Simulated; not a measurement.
# Charge state 0 of O_i (void) in ZnS (F-43m)

Wanted: the geometry of O_i (void) at charge 0 in ZnS (F-43m), and the states that it brings. We take a cell of 54 host atoms with 1 O put in.

Program: an electronic-structure code. Level of theory: plane-wave PAW DFT, r2SCAN; relaxation and single points of a defect supercell. Results are calculated unless marked as measured.

## Step 1: Set-up

The cell holds 55 atoms: 27 Zn, 27 S and 1 O. Its edges and angles: a = 11.435 Å, b = 11.435 Å, c = 11.435 Å, α = 60.0°, β = 60.0°, γ = 60.0°. It derives from ZnS (space group F-43m). Nearest the centre at fractional (0.083, 0.750, 0.750): O55 at 0.00 Å, Zn17 at 2.33 Å, Zn13 at 2.33 Å, Zn5 at 2.33 Å, Zn35 at 2.33 Å, S52 at 2.70 Å, S48 at 2.70 Å, S54 at 2.70 Å.

As a file:

```xyz
55
Lattice="0.0000 8.0855 8.0855 8.0855 0.0000 8.0855 8.0855 8.0855 0.0000" Properties=species:S:1:pos:R:3 pbc="T T T"
Zn    0.0000    0.0000    0.0000
S     4.0427    4.0427    4.0427
Zn    2.6952    2.6952    0.0000
S     6.7379    6.7379    4.0427
Zn    5.3903    5.3903    0.0000
S     9.4331    9.4331    4.0427
Zn    2.6952    0.0000    2.6952
S     6.7379    4.0427    6.7379
Zn    5.3903    2.6952    2.6952
S     9.4331    6.7379    6.7379
Zn    8.0855    5.3903    2.6952
S    12.1282    9.4331    6.7379
Zn    5.3903    0.0000    5.3903
S     9.4331    4.0427    9.4331
Zn    8.0855    2.6952    5.3903
S    12.1282    6.7379    9.4331
Zn   10.7806    5.3903    5.3903
S    14.8234    9.4331    9.4331
Zn    0.0000    2.6952    2.6952
S     4.0427    6.7379    6.7379
Zn    2.6952    5.3903    2.6952
S     6.7379    9.4331    6.7379
Zn    5.3903    8.0855    2.6952
S     9.4331   12.1282    6.7379
Zn    2.6952    2.6952    5.3903
S     6.7379    6.7379    9.4331
Zn    5.3903    5.3903    5.3903
S     9.4331    9.4331    9.4331
Zn    8.0855    8.0855    5.3903
S    12.1282   12.1282    9.4331
Zn    5.3903    2.6952    8.0855
S     9.4331    6.7379   12.1282
Zn    8.0855    5.3903    8.0855
S    12.1282    9.4331   12.1282
Zn   10.7806    8.0855    8.0855
S    14.8234   12.1282   12.1282
Zn    0.0000    5.3903    5.3903
S     4.0427    9.4331    9.4331
Zn    2.6952    8.0855    5.3903
S     6.7379   12.1282    9.4331
Zn    5.3903   10.7806    5.3903
S     9.4331   14.8234    9.4331
Zn    2.6952    5.3903    8.0855
S     6.7379    9.4331   12.1282
Zn    5.3903    8.0855    8.0855
S     9.4331   12.1282   12.1282
Zn    8.0855   10.7806    8.0855
S    12.1282   14.8234   12.1282
Zn    5.3903    5.3903   10.7806
S     9.4331    9.4331   14.8234
Zn    8.0855    8.0855   10.7806
S    12.1282   12.1282   14.8234
Zn   10.7806   10.7806   10.7806
S    14.8234   14.8234   14.8234
O    12.1282    6.7379    6.7379
```

The host's dielectric constants go in as inputs: 6.09 for the electrons alone, 9.21 with the ions, computed on the host (DFPT, PBEsol, on the r2SCAN cell), and a cell off the functional's own equilibrium shifts the ionic part.

The cell's shortest repeat is 11.4 Å.

The run is spin-polarised, with the moment locked to 2 μB.

## Step 2: Relaxing the atoms, r2SCAN

Each atom starts 0.05 Å or so off its site in a random direction: a symmetric start keeps its symmetry, and would miss off-centre moves and Jahn–Teller distortions. Forces are taken at one point at (¼, ¼, ¼). The moment is locked at 2 μB to get this spin state; other moments, where tried, are runs of their own.

q0_M2.relax/input.yaml

```yaml
crystal:
  lattice:
    - [0.0, 2.69516123, 2.69516123]
    - [2.69516123, 0.0, 2.69516123]
    - [2.69516123, 2.69516123, 0.0]
  atoms:
    - { symbol: Zn, position: [0.0, 0.0, 0.0] }
    - { symbol: S, position: [0.75, 0.75, 0.75] }
  supercell: [3, 3, 3]
  defects: [{ interstitial: { symbol: O, position: [0.083333, 0.75, 0.75] } }]
basis:
  ecutwfc: 500
  xc_grid: 2
hamiltonian:
  xc: r2scan
  pseudopotentials: { kind: paw, paw: { folder: soft_1 } }
kpoints:
  mp_grid: { grid: [1, 1, 1], shift: [0.25, 0.25, 0.25] }
magnetization:
  spin_polarized: true
  initial_magnetization: 2
  spin_locking: { lock_magnetization: hard }
scf:
  occupations: { method: fixed }
  max_iter: 60
output:
  forces: true
  charged_corrections: { epsilon: 6.09, static_epsilon: 9.21 }
relax:
  f_tol: 0.02
  max_steps: 80
  random_displacement: { amplitude: 0.05, seed: 3759 }
checkpoint:
  write: "../q0_M2.relax.run"
  compress: false
  write_wavefunctions: true
  write_every: 100000
```

On the command line:

```
$ dft run input.yaml --threads 4 --pin off --max-ram 15073MiB --backend cpu --events-out ev --progress --plain --runs-dir out
```

Numbers of over 12 decimals in the logs are rounded to 6 here.

The log of the run:

```text
[... repeated set-up lines and file paths are left out, and long positions are rounded to six places ...]
Warning: This run holds its total moment fixed (magnetization.spin_locking.lock_magnetization: hard) and mixes its density by anderson or broyden (scf.mixing.algorithm, typed or taken by auto). [...]
Engine: dft, aarch64-unknown-linux-gnu
Pseudopotentials: kind: paw
Pseudopotential: Zn, paw, valence charge 12, recommended cutoff 500 eV (meta_gga), soft_1/Zn.paw
Pseudopotential: S, paw, valence charge 6, recommended cutoff 500 eV (meta_gga), soft_1/S.paw
Pseudopotential: O, paw, valence charge 6, recommended cutoff 500 eV (meta_gga), soft_1/O.paw
Functional definition: r2SCAN
  parameter k0 = 0.174
  parameter k1 = 0.065
  parameter a1 = 4.9479
  exchange = r2scan_x(k0 = k0, k1 = k1, a1 = a1)
  correlation = r2scan_c
Crystal: 55 atoms, lattice volume = 1057.178 Å³
Basis set: ecut = 500 eV, 26813 PW (Γ), exchange–correlation on 180×180×180 points (8 copies of the dense FFT grid, shifted against one another)
Bands: 302, of which v1, the nominal top of the filled ones, is band 246 counted from 1 (245 counted from 0)
Symmetry: 1 space group operations
k-points: 1
Non-local potential: Zn, projectors of the file, l = 0: 2, l = 1: 2, l = 2: 3, l = 3: 1
Non-local potential: S, projectors of the file, l = 0: 2, l = 1: 2, l = 2: 1
Non-local potential: O, projectors of the file, l = 0: 2, l = 1: 2, l = 2: 1
PAW form: soft (Blöchl's): semilocal exchange-correlation on the pseudo side does not see the compensation charge
PAW frozen core: Zn, regenerated for the run's functional (the file was generated under x = pbe(κ = 0.804, μ = 0.219515), c = pbe(β = 0.066725))
PAW frozen core: S, regenerated for the run's functional (the file was generated under x = pbe(κ = 0.804, μ = 0.219515), c = pbe(β = 0.066725))
PAW frozen core: O, regenerated for the run's functional (the file was generated under x = pbe(κ = 0.804, μ = 0.219515), c = pbe(β = 0.066725))
PAW one-centre angular grid: Zn, 590 points (default); XC on 160 Gauss nodes
PAW one-centre angular grid: S, 302 points (default); XC on 160 Gauss nodes
PAW one-centre angular grid: O, 302 points (default); XC on 160 Gauss nodes
Initial density: superposition of atomic densities (chi_scale 0.1, normalization cell, long waves kept (reshape's long-wave potential 0.43 eV rms))
Starting moments: Σ|m| = 2 μB on 55 of 55 sites
Initial wavefunctions: pseudopotential atomic-orbital guess
Functional: x = r2scan, c = r2scan; τ floored in thin density (d = 2e-4 eV/Å³)
SCF iter   1: F=—  HF=-114870.765172 eV  |F-HF|=—  |Δ(HF+E_count)|=         —  Δρ=4.98e-2 (↑3.58e-2 ↓4.98e-2)  dr2=1.20e2  dr2_τ=6.84e-1  dr2_m=7.90e-1  M=2.000 μB ∫|m|=2.005 μB  β_m=1.20  ethr=3.10e-3  ⟨swp⟩=5.0  Hψ=2222  notcnv=0  defer=98
preconditioner: auto → Resta (q_TF=auto, 2.402 Å⁻¹)  ε∞=5.5  [insulator: Δε(μ)=0.094 eV  Ē_g=12.000 eV  n_scr=258 (ndim 8)  ℏωp=25.3 eV  f_vac=0.000  ε∞_Penn≈5.5]
spin=Collinear: Resta preconditioning applied to the charge; magnetization (m = ρ↑ − ρ↓) channel mixes plain (no charge-response kernel on spin).
SCF iter   2: F=—  HF=-114863.708528 eV  |F-HF|=—  |Δ(HF+E_count)|=    7.06e0  Δρ=2.60e-2 (↑2.11e-2 ↓2.60e-2)  dr2=1.72e1  dr2_τ=8.51e-1  dr2_m=4.06e-1  M=2.000 μB ∫|m|=2.047 μB  β_m=1.20  ethr=3.10e-3  ⟨swp⟩=3.5  Hψ=1483  notcnv=0  defer=102  κ⁻¹=1.0e0(r=1)
SCF iter   3: F=—  HF=-114862.902052 eV  |F-HF|=—  |Δ(HF+E_count)|=   8.06e-1  Δρ=1.45e-2 (↑1.45e-2 ↓1.35e-2)  dr2=4.81e0  dr2_τ=3.13e-2  dr2_m=3.69e-1  M=2.000 μB ∫|m|=2.192 μB  β_m=1.20  ethr=3.10e-3  ⟨swp⟩=2.5  Hψ=1159  notcnv=0  defer=104  κ⁻¹=1.3e-2(r=2)
SCF iter   4: F=—  HF=-114862.933395 eV  |F-HF|=—  |Δ(HF+E_count)|=   3.13e-2  Δρ=8.09e-3 (↑8.09e-3 ↓7.68e-3)  dr2=2.99e0  dr2_τ=1.68e-2  dr2_m=1.29e-2  M=2.000 μB ∫|m|=2.323 μB  β_m=1.20  ethr=9.77e-4  ⟨swp⟩=3.5  Hψ=1161  notcnv=0  defer=108  κ⁻¹=8.1e-3(r=3)
SCF iter   5: F=—  HF=-114862.973936 eV  |F-HF|=—  |Δ(HF+E_count)|=   4.05e-2  Δρ=5.48e-3 (↑5.48e-3 ↓3.09e-3)  dr2=8.70e-1  dr2_τ=9.23e-3  dr2_m=4.53e-2  M=2.000 μB ∫|m|=2.291 μB  β_m=1.20  ethr=6.08e-4  ⟨swp⟩=2.5  Hψ=1002  notcnv=0  defer=108  κ⁻¹=7.9e-4(r=4)
SCF iter   6: F=—  HF=-114863.256513 eV  |F-HF|=—  |Δ(HF+E_count)|=   2.83e-1  Δρ=2.13e-3 (↑1.69e-3 ↓2.13e-3)  dr2=1.17e-1  dr2_τ=1.05e-3  dr2_m=2.43e-3  M=2.000 μB ∫|m|=2.251 μB  β_m=1.20  ethr=1.77e-4  ⟨swp⟩=3.5  Hψ=1161  notcnv=0  defer=108  κ⁻¹=1.8e-4(r=5)
SCF iter   7: F=—  HF=-114863.267602 eV  |F-HF|=—  |Δ(HF+E_count)|=   1.11e-2  Δρ=1.39e-3 (↑1.39e-3 ↓1.07e-3)  dr2=5.02e-2  dr2_τ=4.26e-4  dr2_m=1.24e-3  M=2.000 μB ∫|m|=2.258 μB  β_m=1.20  ethr=2.38e-5  ⟨swp⟩=2.5  Hψ=1003  notcnv=0  defer=108  κ⁻¹=5.6e-5(r=6)
SCF iter   8: F=—  HF=-114863.271765 eV  |F-HF|=—  |Δ(HF+E_count)|=   4.16e-3  Δρ=7.21e-4 (↑4.29e-4 ↓7.21e-4)  dr2=7.01e-3  dr2_τ=2.32e-4  dr2_m=1.56e-3  M=2.000 μB ∫|m|=2.258 μB  β_m=1.20  ethr=1.02e-5  ⟨swp⟩=2.5  Hψ=1003  notcnv=0  defer=108  κ⁻¹=1.6e-5(r=7)
SCF iter   9: F=—  HF=-114863.274394 eV  |F-HF|=—  |Δ(HF+E_count)|=   2.63e-3  Δρ=2.56e-4 (↑1.82e-4 ↓2.56e-4)  dr2=1.84e-3  dr2_τ=2.39e-5  dr2_m=5.35e-5  M=2.000 μB ∫|m|=2.256 μB  β_m=1.20  ethr=1.42e-6  ⟨swp⟩=2.5  Hψ=1100  notcnv=0  defer=108  κ⁻¹=4.2e-6(r=8)
SCF iter  10: F=—  HF=-114863.275132 eV  |F-HF|=—  |Δ(HF+E_count)|=   7.39e-4  Δρ=1.47e-4 (↑1.33e-4 ↓1.47e-4)  dr2=4.15e-4  dr2_τ=6.83e-6  dr2_m=5.49e-5  M=2.000 μB ∫|m|=2.258 μB  β_m=1.20  ethr=3.73e-7  ⟨swp⟩=2.0  Hψ=997  notcnv=0  defer=108  κ⁻¹=8.3e-6(r=8)
SCF iter  11: F=—  HF=-114863.275567 eV  |F-HF|=—  |Δ(HF+E_count)|=   4.35e-4  Δρ=7.67e-5 (↑7.66e-5 ↓7.67e-5)  dr2=1.79e-4  dr2_τ=9.25e-7  dr2_m=5.37e-6  M=2.000 μB ∫|m|=2.258 μB  β_m=1.20  ethr=8.43e-8  ⟨swp⟩=2.0  Hψ=997  notcnv=0  defer=108  κ⁻¹=1.2e-5(r=8)
SCF iter  12: F=—  HF=-114863.275693 eV  |F-HF|=—  |Δ(HF+E_count)|=   1.26e-4  Δρ=3.54e-5 (↑3.31e-5 ↓3.54e-5)  dr2=5.65e-5  dr2_τ=2.54e-7  dr2_m=1.15e-6  M=2.000 μB ∫|m|=2.257 μB  β_m=1.20  ethr=3.64e-8  ⟨swp⟩=2.0  Hψ=999  notcnv=0  defer=108  κ⁻¹=5.1e-6(r=8)
SCF iter  13: F=—  HF=-114863.275678 eV  |F-HF|=—  |Δ(HF+E_count)|=   1.52e-5  Δρ=1.86e-5 (↑1.47e-5 ↓1.86e-5)  dr2=1.20e-5  dr2_τ=1.49e-7  dr2_m=3.67e-7  M=2.000 μB ∫|m|=2.257 μB  β_m=1.20  ethr=1.15e-8  ⟨swp⟩=2.0  Hψ=995  notcnv=0  defer=108  κ⁻¹=7.8e-6(r=8)
SCF iter  14: F=-114863.275684 eV  HF=-114863.275680 eV  |F-HF|=4.16e-6  |Δ(HF+E_count)|=   1.52e-6  Δρ=1.04e-5 (↑9.88e-6 ↓1.04e-5)  dr2=1.75e-6  dr2_τ=1.14e-8  dr2_m=2.48e-8  M=2.000 μB ∫|m|=2.257 μB  ethr=2.03e-9  ⟨swp⟩=4.0  Hψ=2008  notcnv=0
SCF 1 converged in 14 iterations: F = -114863.275684 eV  dr2 = 1.75e-6
[...]
SCF iter   3: F=—  HF=-114864.283985 eV  |F-HF|=—  |Δ(HF+E_count)|=   2.79e-4  Δρ=3.64e-4 (↑3.48e-4 ↓3.64e-4)  dr2=3.09e-3  dr2_τ=2.62e-5  dr2_m=6.27e-6  M=2.000 μB ∫|m|=2.286 μB  β_m=1.20  ethr=1.50e-6  ⟨swp⟩=2.0  Hψ=995  notcnv=0  defer=105  κ⁻¹=4.3e-2(r=2)
SCF iter   4: F=—  HF=-114864.283841 eV  |F-HF|=—  |Δ(HF+E_count)|=   1.44e-4  Δρ=1.23e-4 (↑1.14e-4 ↓1.23e-4)  dr2=2.72e-4  dr2_τ=6.06e-6  dr2_m=1.87e-5  M=2.000 μB ∫|m|=2.287 μB  β_m=1.20  ethr=6.27e-7  ⟨swp⟩=2.0  Hψ=997  notcnv=0  defer=103  κ⁻¹=9.8e-3(r=3)
SCF iter   5: F=—  HF=-114864.283869 eV  |F-HF|=—  |Δ(HF+E_count)|=   2.77e-5  Δρ=6.98e-5 (↑6.11e-5 ↓6.98e-5)  dr2=1.24e-4  dr2_τ=8.14e-7  dr2_m=1.13e-6  M=2.000 μB ∫|m|=2.287 μB  β_m=1.20  ethr=5.53e-8  ⟨swp⟩=2.0  Hψ=991  notcnv=0  defer=101  κ⁻¹=1.4e-3(r=4)
SCF iter   6: F=—  HF=-114864.283871 eV  |F-HF|=—  |Δ(HF+E_count)|=   2.58e-6  Δρ=3.56e-5 (↑3.06e-5 ↓3.56e-5)  dr2=3.62e-5  dr2_τ=5.15e-7  dr2_m=1.42e-6  M=2.000 μB ∫|m|=2.287 μB  β_m=1.20  ethr=2.52e-8  ⟨swp⟩=2.0  Hψ=994  notcnv=0  defer=101  κ⁻¹=7.1e-4(r=5)
SCF iter   7: F=—  HF=-114864.284543 eV  |F-HF|=—  |Δ(HF+E_count)|=   6.72e-4  Δρ=1.73e-5 (↑1.65e-5 ↓1.73e-5)  dr2=1.18e-5  dr2_τ=1.18e-7  dr2_m=4.82e-7  M=2.000 μB ∫|m|=2.287 μB  β_m=1.20  ethr=7.36e-9  ⟨swp⟩=2.0  Hψ=991  notcnv=0  defer=101  κ⁻¹=2.4e-4(r=6)
SCF iter   8: F=—  HF=-114864.284545 eV  |F-HF|=—  |Δ(HF+E_count)|=   1.80e-6  Δρ=1.00e-5 (↑9.31e-6 ↓1.00e-5)  dr2=4.11e-6  dr2_τ=2.68e-8  dr2_m=3.91e-8  M=2.000 μB ∫|m|=2.287 μB  β_m=1.20  ethr=2.41e-9  ⟨swp⟩=2.0  Hψ=993  notcnv=0  defer=101  κ⁻¹=2.5e-5(r=7)
SCF iter   9: F=—  HF=-114864.284545 eV  |F-HF|=—  |Δ(HF+E_count)|=   1.61e-7  Δρ=5.42e-6 (↑5.27e-6 ↓5.42e-6)  dr2=9.93e-7  dr2_τ=8.12e-9  dr2_m=2.64e-8  M=2.000 μB ∫|m|=2.287 μB  β_m=1.20  ethr=8.36e-10  ⟨swp⟩=2.0  Hψ=995  notcnv=0  defer=101  κ⁻¹=1.2e-5(r=8)
SCF iter  10: F=—  HF=-114864.284546 eV  |F-HF|=—  |Δ(HF+E_count)|=   2.24e-7  Δρ=2.76e-6 (↑2.56e-6 ↓2.76e-6)  dr2=1.81e-7  dr2_τ=2.54e-9  dr2_m=1.45e-8  M=2.000 μB ∫|m|=2.287 μB  β_m=1.20  ethr=2.02e-10  ⟨swp⟩=2.0  Hψ=995  notcnv=0  defer=101  κ⁻¹=3.3e-5(r=8)
SCF iter  11: F=-114864.284546 eV  HF=-114864.284546 eV  |F-HF|=3.46e-8  |Δ(HF+E_count)|=   6.82e-8  Δρ=1.74e-6 (↑1.62e-6 ↓1.74e-6)  dr2=7.84e-8  dr2_τ=5.45e-10  dr2_m=4.44e-10  M=2.000 μB ∫|m|=2.287 μB  ethr=2.03e-11  ⟨swp⟩=4.0  Hψ=2075  notcnv=0
SCF 10 converged in 11 iterations: F = -114864.284546 eV  dr2 = 7.84e-8
relax step  10: F+E_penalty+E_count = -114864.28454575 eV  Δ(F+E_penalty+E_count) = -5.110e-4 eV  max|allowed force component| = 1.826e-2 eV/Å  Δτ_max = 0.0372 Å  (11 SCF iters, accepted)
NSCF: frozen V_eff on 1 k-points
the band table was solved once a step of the walk had ended and its energy, with any forces and stress, was formed, with the checks that follow a solve (2636 applications of the Hamiltonian). They found nothing against the state; [...]
iter 1 solved again at ethr=1.60e-11 eV; its pass at ethr=3.10e-3 eV (dr2=7.85e-8 eV) is discarded
SCF iter   1: F=—  HF=-114864.284546 eV  |F-HF|=—  |Δ(HF+E_count)|=         —  Δρ=1.74e-6 (↑1.62e-6 ↓1.74e-6)  dr2=7.84e-8  dr2_τ=5.45e-10  dr2_m=4.43e-10  M=2.000 μB ∫|m|=2.287 μB  β_m=1.20  ethr=1.60e-11  ⟨swp⟩=1.0  Hψ=1682  notcnv=0
SCF iter   2: F=-114864.284546 eV  HF=-114864.284546 eV  |F-HF|=2.30e-8  |Δ(HF+E_count)|=   1.96e-8  Δρ=1.30e-6 (↑1.27e-6 ↓1.30e-6)  dr2=4.86e-8  dr2_τ=2.94e-10  dr2_m=4.41e-11  M=2.000 μB ∫|m|=2.287 μB  ethr=1.59e-11  ⟨swp⟩=3.0  Hψ=1484  notcnv=0
SCF 11 converged in 2 iterations: F = -114864.284546 eV  dr2 = 4.86e-8
NSCF: frozen V_eff on 1 k-points
the band table was solved once a step of the walk had ended and its energy, with any forces and stress, was formed, with the checks that follow a solve (1816 applications of the Hamiltonian). They found nothing against the state; [...]
SCF converged after 2 iterations
Stability not checked: this state was not tested for a lower state beside it, because the mixer in use, unlike msr1, does not test its closes by its own steps (another_mixer; see scf.mixing.algorithm and scf.lower_state_search)
Magnetization: 2.0000 μB (247.0000 up, 245.0000 down)
Absolute magnetization: 2.3000 μB (∫|ρ↑−ρ↓|, with the PAW one-centre terms)
Spin contamination: 0.0126 ħ² per cell (⟨S²⟩ above its minimum at these occupations)
Per-site moments (μB) at R_I (Å): [(0.00484302, 0.950649), (0.012470, 0.954938), (0.00334849, 0.951688), [... 52 left out ...]
Free energy (F): -114864.284546 eV
Harris-Foulkes:  -114864.284546 eV  (|F-HF|=2.30e-8)
Internal energy: -114864.284546 eV  (E = F + TS)
E sigma→0 (E₀):  -114864.284546 eV
Fermi energy:    5.635046 (↑ 5.601609, ↓ 5.635046) eV
--- Per-component energies (eV) ---
  E_band       = -20.651833
  E_kinetic    = 6976.674796
  E_local      = -61849.456134  (includes V_loc(G=0)·N_el)
  E_nonlocal   = 23294.646030
  E_hartree    = 23680.046460
  E_xc         = -4228.519505
  E_vxc        = -3895.970145  (∫ρ·V_xc dr)
  E_paw        = -68564.758145  (= ΣΔE_a)
  E_vpaw       = -12097.034551  (= ΣTr[D̂ρ^β])
  E_aug_tail   = 0.002182  (compensation charges beyond the density's cutoff)
  E_vtau       = 190.393900  (kinetic-family band-sum trace: ∫τ·v_τ [+ j·A + Jᵃ·Aᵃ] dr)
  E_ewald      = -34164.993933
  E_core_change = -7.926298  (= ΣΔE_core)
  E_smearing   = -0.000000  (= −TS)
  E_closure    = 0.000000  (closes the sum)
  Σ components = -114864.284546   (vs F -114864.284546, Δ=0.00e0)
--- Forces (eV/Å), atoms counted from 1 ---
  atom   1  Zn    -0.00662008    -0.01029028     0.00773107
  atom   2  S      0.00458682     0.00015781    -0.01131798
  [... 2 atoms left out ...]
  atom   5  Zn    -0.00463499    -0.00067624     0.00534098
  [... 4 atoms left out ...]
  atom  10  S     -0.00119758     0.00463265    -0.00337901
  [... 2 atoms left out ...]
  atom  13  Zn    -0.00086588    -0.00201188    -0.00103602
  [... 2 atoms left out ...]
  atom  16  S      0.01195345     0.00135765    -0.00632087
  atom  17  Zn    -0.01824807    -0.00685445    -0.01147548
  [... 17 atoms left out ...]
  atom  35  Zn    -0.00915886    -0.00070654     0.00730953
  [... 12 atoms left out ...]
  atom  48  S      0.00295690     0.00640567    -0.00514291
  [... 3 atoms left out ...]
  atom  52  S      0.00626825     0.00224405    -0.00229833
  [... 1 atom left out ...]
  atom  54  S      0.01025348     0.00464030     0.00357428
  atom  55  O      0.01492331    -0.00360489     0.00804852
  max |Σ_I F_I| component: 2.43e-4 eV/Å
--- Band table (eV) ---
  k-point 0 ↑: bands = ["-13.6989", "-8.0021", "-7.6320", "-7.4706", [... 294 left out ...] "13.0034", "13.0061", "13.1025", "13.1082"]
  k-point 0 ↓: bands = ["-12.0940", "-7.9638", "-7.5902", "-7.4114", [... 294 left out ...] "13.0205", "13.0233", "13.1142", "13.1198"]
--- Relaxed structure (10 steps of the walk, 9 accepted, 0 SCFs on fresh bases) ---
  F+E_penalty+E_count = -114864.28454575 eV   max|allowed force component| = 1.826e-2 eV/Å
  atoms:
    - { symbol: Zn, position: [-0.001419, 0.001750, 0.002725] }
    - { symbol: S, position: [0.248954, 0.250132, 0.251566] }
    [... 2 atoms left out ...]
    - { symbol: Zn, position: [0.006077, -0.019223, 0.674207] }
    [... 4 atoms left out ...]
    - { symbol: S, position: [0.256220, 0.577541, 0.578360] }
    [... 2 atoms left out ...]
    - { symbol: Zn, position: [0.007034, 0.673120, -0.018412] }
    [... 2 atoms left out ...]
    - { symbol: S, position: [0.258736, 0.925589, 0.572366] }
    - { symbol: Zn, position: [0.006348, 0.674809, 0.674615] }
    [... 17 atoms left out ...]
    - { symbol: Zn, position: [0.313358, 0.673218, 0.675227] }
    [... 12 atoms left out ...]
    - { symbol: S, position: [0.910232, 0.577438, 0.924330] }
    [... 3 atoms left out ...]
    - { symbol: S, position: [0.909461, 0.924400, 0.577532] }
    [... 1 atom left out ...]
    - { symbol: S, position: [0.904340, 0.925583, 0.926622] }
    - { symbol: O, position: [0.089850, 0.758000, 0.758008] }
```

Wall time 9.9 min (4 threads of Arm Neoverse V2, shared host); peak memory 5 GiB.

Relaxation path:

```csv
step,energy less that of the first step (eV),largest force component (eV/Å)
1,0.0000,1.4106
2,-0.6661,0.5076
3,-0.9321,0.2857
4,-0.9787,0.1011
5,-0.9967,0.0737
6,-1.0028,0.0422
7,-1.0058,0.0990
8,-1.0031,0.0595
9,-1.0084,0.0271
10,-1.0089,0.0183
```

Relaxation step 8 was tried and not accepted.

The atoms that moved most (Å, from the sites as typed, ahead of the random displacement, the mean shift of all atoms taken out):

```csv
atom,dx,dy,dz,length
O55,0.123,0.115,0.123,0.209
Zn17,0.124,0.114,0.123,0.208
Zn35,0.116,-0.094,-0.103,0.181
Zn13,-0.103,-0.094,0.115,0.181
Zn5,-0.101,0.108,-0.101,0.179
S12,-0.021,0.157,-0.020,0.159
S16,-0.023,-0.020,0.148,0.151
S54,0.146,-0.021,-0.022,0.149
```

The largest force component ends at 0.0183 eV/Å, within the tolerance of 0.02 eV/Å. The energy fell by 1.01 eV, counted from the randomly displaced start.

Neighbours of O55 at the end:

```csv
atom,distance (Å)
Zn5,2.088
Zn35,2.095
Zn13,2.096
Zn17,2.335
S54,2.726
S16,2.728
S12,2.744
S10,2.916
S48,2.916
S52,2.922
```

[end of part 1 of 2]

[Logs are printed without paths, hosts, clocks, repeated set-up lines and the standing remarks that a program may print on its own settings, such as how far it seeks lower states.]

[Hosts, paths, dates, database ids (printed as entryN), source tags and the programs' standing remarks are cut or masked in the printed files.]

[A defect's name tells the site on which it was built; relaxed atoms can leave that site.]

[For some hosts the program warned that the k-mesh of the response run may be too coarse for force constants and the static dielectric constant; such warnings are not shown here.]
